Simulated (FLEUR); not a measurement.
# Mn3AgN: anisotropy by force theorems, part 2 of 2

Wanted: anisotropy for Mn3AgN, with the cost of each step.

FLEUR MaX-R8.1; LDA (VWN); all-electron FLAPW, Dirac cores, scalar-relativistic bands.

So far. Step 2 (The magnetic state): After 27 cycles the largest moment stands at 3.19 μB.

## Step 4: Anisotropy by the force theorem, rung 2

Level of this step: LDA (VWN); all-electron FLAPW, Dirac cores, scalar-relativistic bands with spin-orbit coupling, force theorem (FLEUR).

A second rung shows how far the first can be trusted.

The k list mae (kpts.xml, not shown) is a Γ-centred 8×8×8 mesh.

The input, inp.xml:

```
<?xml version="1.0" encoding="UTF-8" standalone="no"?>
<fleurInput fleurInputVersion="0.39">
   <comment>
      Mn3AgN
   </comment>
   <calculationSetup>
      <cutoffs Kmax="4.4" Gmax="13.2" GmaxXC="13.2" numbands="207"/>
      <scfLoop itmax="1" minDistance="0.00002" maxIterBroyd="15" imix="Anderson" alpha="0.05" precondParam="0.0" spinf="2.0" sdNocoIR="T"/>
      <coreElectrons ctail="F" frcor="F" kcrel="0" coretail_lmax="0"/>
      <xcFunctional name="vwn" relativisticCorrections="F"/>
      <magnetism jspins="2" l_noco="F" l_ss="F">
         <qss>0.0 0.0 0.0</qss>
         <mtNocoParams l_mperp="F" l_mtNocoPot="F" l_relaxSQA="F" mag_mixing_scheme="0" mix_RelaxWeightOffD="1.0" l_constrained="F" mix_constr="1.0"/>
         <sourceFreeMag l_sourceFree="F" l_scaleMag="F" mag_scale="1.0"/>
      </magnetism>
      <soc l_soc="T" theta="0.0" phi="0.0" spav="F"/>
      <expertModes spex="0" secvar="F"/>
      <geometryOptimization l_f="F" forcealpha="1.0" forcemix="BFGS" epsdisp="0.00001" epsforce="0.00001"/>
      <ldaU l_linMix="F" mixParam="0.05" spinf="1.0"/>
   </calculationSetup>
   <cell>
      <bzIntegration valenceElectrons="67.0" mode="hist" fermiSmearingEnergy="0.00110248">
         <kPointListSelection listName="mae"/>
         <xi:include xmlns:xi="http://www.w3.org/2001/XInclude" href="kpts.xml"> </xi:include>
      </bzIntegration>
      <xi:include xmlns:xi="http://www.w3.org/2001/XInclude" href="sym.xml"> </xi:include>
      <bulkLattice scale="1.0">
         <bravaisMatrix>
            <row-1>    7.5957541578296990     0.0000000000000000     0.0000000000000000</row-1>
            <row-2>    0.0000000000000000     7.5957541578296990     0.0000000000000000</row-2>
            <row-3>    0.0000000000000000     0.0000000000000000     7.5957541578296990</row-3>
         </bravaisMatrix>
      </bulkLattice>
   </cell>
   <atomSpecies>
      <species name="Manganese 3.501" element="Mn" atomicNumber="25">
         <mtSphere radius="2.37" gridPoints="783" logIncrement="0.016"/>
         <atomicCutoffs lmax="8" lnonsphr="6"/>
         <electronConfig flipSpins="F">
            <coreConfig>(1s1/2) (2s1/2) (2p1/2) (2p3/2)</coreConfig>
            <valenceConfig>(3s1/2) (3p1/2) (3p3/2) (4s1/2) (3d3/2) (3d5/2)</valenceConfig>
            <stateOccupation state="(3d3/2)" spinUp="1.2505" spinDown="0.7495"/>
            <stateOccupation state="(3d5/2)" spinUp="3.0" spinDown="0.0"/>
         </electronConfig>
         <energyParameters s="4" p="4" d="3" f="4"/>
         <lo type="SCLO" l="0" n="3" eDeriv="0"/>
         <lo type="SCLO" l="1" n="3" eDeriv="0"/>
      </species>
      <species name="Silver (Ag)" element="Ag" atomicNumber="47">
         <mtSphere radius="2.8" gridPoints="925" logIncrement="0.014"/>
         <atomicCutoffs lmax="10" lnonsphr="8"/>
         <electronConfig flipSpins="F">
            <coreConfig>(1s1/2) (2s1/2) (2p1/2) (2p3/2) (3s1/2) (3p1/2) (3p3/2) (4s1/2) (3d3/2) (3d5/2)</coreConfig>
            <valenceConfig>(4p1/2) (4p3/2) (5s1/2) (4d3/2) (4d5/2)</valenceConfig>
            <stateOccupation state="(5s1/2)" spinUp="0.500000" spinDown="0.500000"/>
         </electronConfig>
         <energyParameters s="5" p="5" d="4" f="4"/>
         <lo type="SCLO" l="1" n="4" eDeriv="0"/>
      </species>
      <species name="Nitrogen (N)" element="N" atomicNumber="7">
         <mtSphere radius="1.34" gridPoints="443" logIncrement="0.023"/>
         <atomicCutoffs lmax="6" lnonsphr="4"/>
         <electronConfig flipSpins="F">
            <coreConfig>(1s1/2)</coreConfig>
            <valenceConfig>(2s1/2) (2p1/2) (2p3/2)</valenceConfig>
            <stateOccupation state="(2p1/2)" spinUp="0.500000" spinDown="0.500000"/>
            <stateOccupation state="(2p3/2)" spinUp="1.000000" spinDown="1.000000"/>
         </electronConfig>
         <energyParameters s="2" p="2" d="3" f="4"/>
      </species>
   </atomSpecies>
   <atomGroups>
      <atomGroup species="Manganese 3.501">
         <relPos label="                   1">.0000000000 1.000/2.000 1.000/2.000</relPos>
         <force calculate="T" relaxXYZ="TTT"/>
         <nocoParams  alpha="0.0" beta="0.0"/>
      </atomGroup>
      <atomGroup species="Manganese 3.501">
         <relPos label="                   2">1.000/2.000 .0000000000 1.000/2.000</relPos>
         <force calculate="T" relaxXYZ="TTT"/>
         <nocoParams  alpha="0.0" beta="0.0"/>
      </atomGroup>
      <atomGroup species="Manganese 3.501">
         <relPos label="                   3">1.000/2.000 1.000/2.000 .0000000000</relPos>
         <force calculate="T" relaxXYZ="TTT"/>
         <nocoParams  alpha="0.0" beta="0.0"/>
      </atomGroup>
      <atomGroup species="Silver (Ag)">
         <relPos label="                   4">.0000000000 .0000000000 .0000000000</relPos>
         <force calculate="T" relaxXYZ="TTT"/>
         <nocoParams  alpha="0.0" beta="0.0"/>
      </atomGroup>
      <atomGroup species="Nitrogen (N)">
         <relPos label="                   5">1.000/2.000 1.000/2.000 1.000/2.000</relPos>
         <force calculate="T" relaxXYZ="TTT"/>
         <nocoParams  alpha="0.0" beta="0.0"/>
      </atomGroup>
   </atomGroups>
   <output dos="F" band="F" slice="F">
      <bandDOS minEnergy="-.5*Htr" maxEnergy="0.5*Htr" sigma="0.015" storeEVData="T"/>
      <plotting iplot="0" polar="F">
         <plot TwoD="T" vec1="  1.0  0.0  0.0" vec2="  0.0  1.0  0.0" vec3="  0.0  0.0  1.0" zero="  0.0  0.0  0.0" file="plot"/>
      </plotting>
      <moessbauerParams electricFieldGradient="F" isomerShift="F" coreHyperfine="F" valenceHyperfine="F"/>
   </output>
   <forceTheorem>
      <MAE theta="0.0 0.9553166 1.5707963" phi="0.0 0.7853982 0.7853982"/>
   </forceTheorem>
</fleurInput>
```

Started as:

```console
$ OMP_NUM_THREADS=1 mpirun -n 4 fleur_MPI -warn_only > fleur.log
```

The log of the run:

```text
[banner, memory and clock lines left out]
Welcome to FLEUR        (www.flapw.de)
      MaX-Release 8.1          (www.max-centre.eu)
************FLEUR-Warning*****************
Error message: k-point set is not compatible to missing time-reversal symmetry in calculation.
Error occurred in subroutine: gen_bz
Error from PE:0/4
Other PEs with error messages:
     1-k-point set is not compatible to missing time-reversal symmetry in calculation.
     2-k-point set is not compatible to missing time-reversal symmetry in calculation.
************FLEUR-Warning*****************
[...]
========== k-point set info ==========
 Selected k-point list: mae
 k-point list type: mesh
 0 x 0 x 0
 Number of k points: 260

 [... set-up left out ...]
 ********************************************************************
 Run finished successfully
 Stop message:
   Forcetheorem MAE
 ********************************************************************

--- out.xml (force theorem) ---
<Forcetheorem_MAE Angles="3" units="Htr">
            <Angle theta="0.0000000" phi="0.0000000" ev-sum="-41.359907729"/>
            <Angle theta="0.9553166" phi="0.7853982" ev-sum="-41.359907661"/>
            <Angle theta="1.5707963" phi="0.7853982" ev-sum="-41.359907656"/>
         </Forcetheorem_MAE>
```

It took 5.7 min on 4 MPI ranks of Arm Neoverse V1, shared host; peak memory 2.8 GiB; 23 min of CPU time.

Anisotropy energies, by row:

```tsv
axis	x	y	z	band energy less the first axis' (meV a cell)
[001]	0	0	1	0
[111]	0.5774	0.5774	0.5774	0.00185
[110]	0.7071	0.7071	0	0.001986
```

## Step 5: Summary of results

- reference state: ferromagnetic, with opposed induced moments
- largest sphere moment: 3.19 μB
- easy direction of those tried: not resolved
- energy along [111] less [001], force theorem: 0.00185 meV a primitive cell

In words: The lowest directions differ by less than these runs resolve; shape anisotropy is not included. The difference for the second direction goes from -1.6e-4 meV (mesh 11×11×11, 107 states, 35 min of CPU time) to 0.0019 meV (mesh 8×8×8, 207 states, 23 min). The state was typed, and no other order was converged beside it, so it need not be the ground state.

[Logs and program files are shortened in this print: banners, set-up blocks, solver, clock and traceback lines can be left out without a mark of their own.]

[Logs are printed without paths, hosts, clocks, repeated set-up lines and the standing remarks that a program may print on its own settings, such as how far it seeks lower states.]

[Hosts, paths, dates, database ids (printed as entryN), source tags and the programs' standing remarks are cut or masked in the printed files.]

[Where a cell is said to come from a database of computed structures, the database is the Materials Project.]
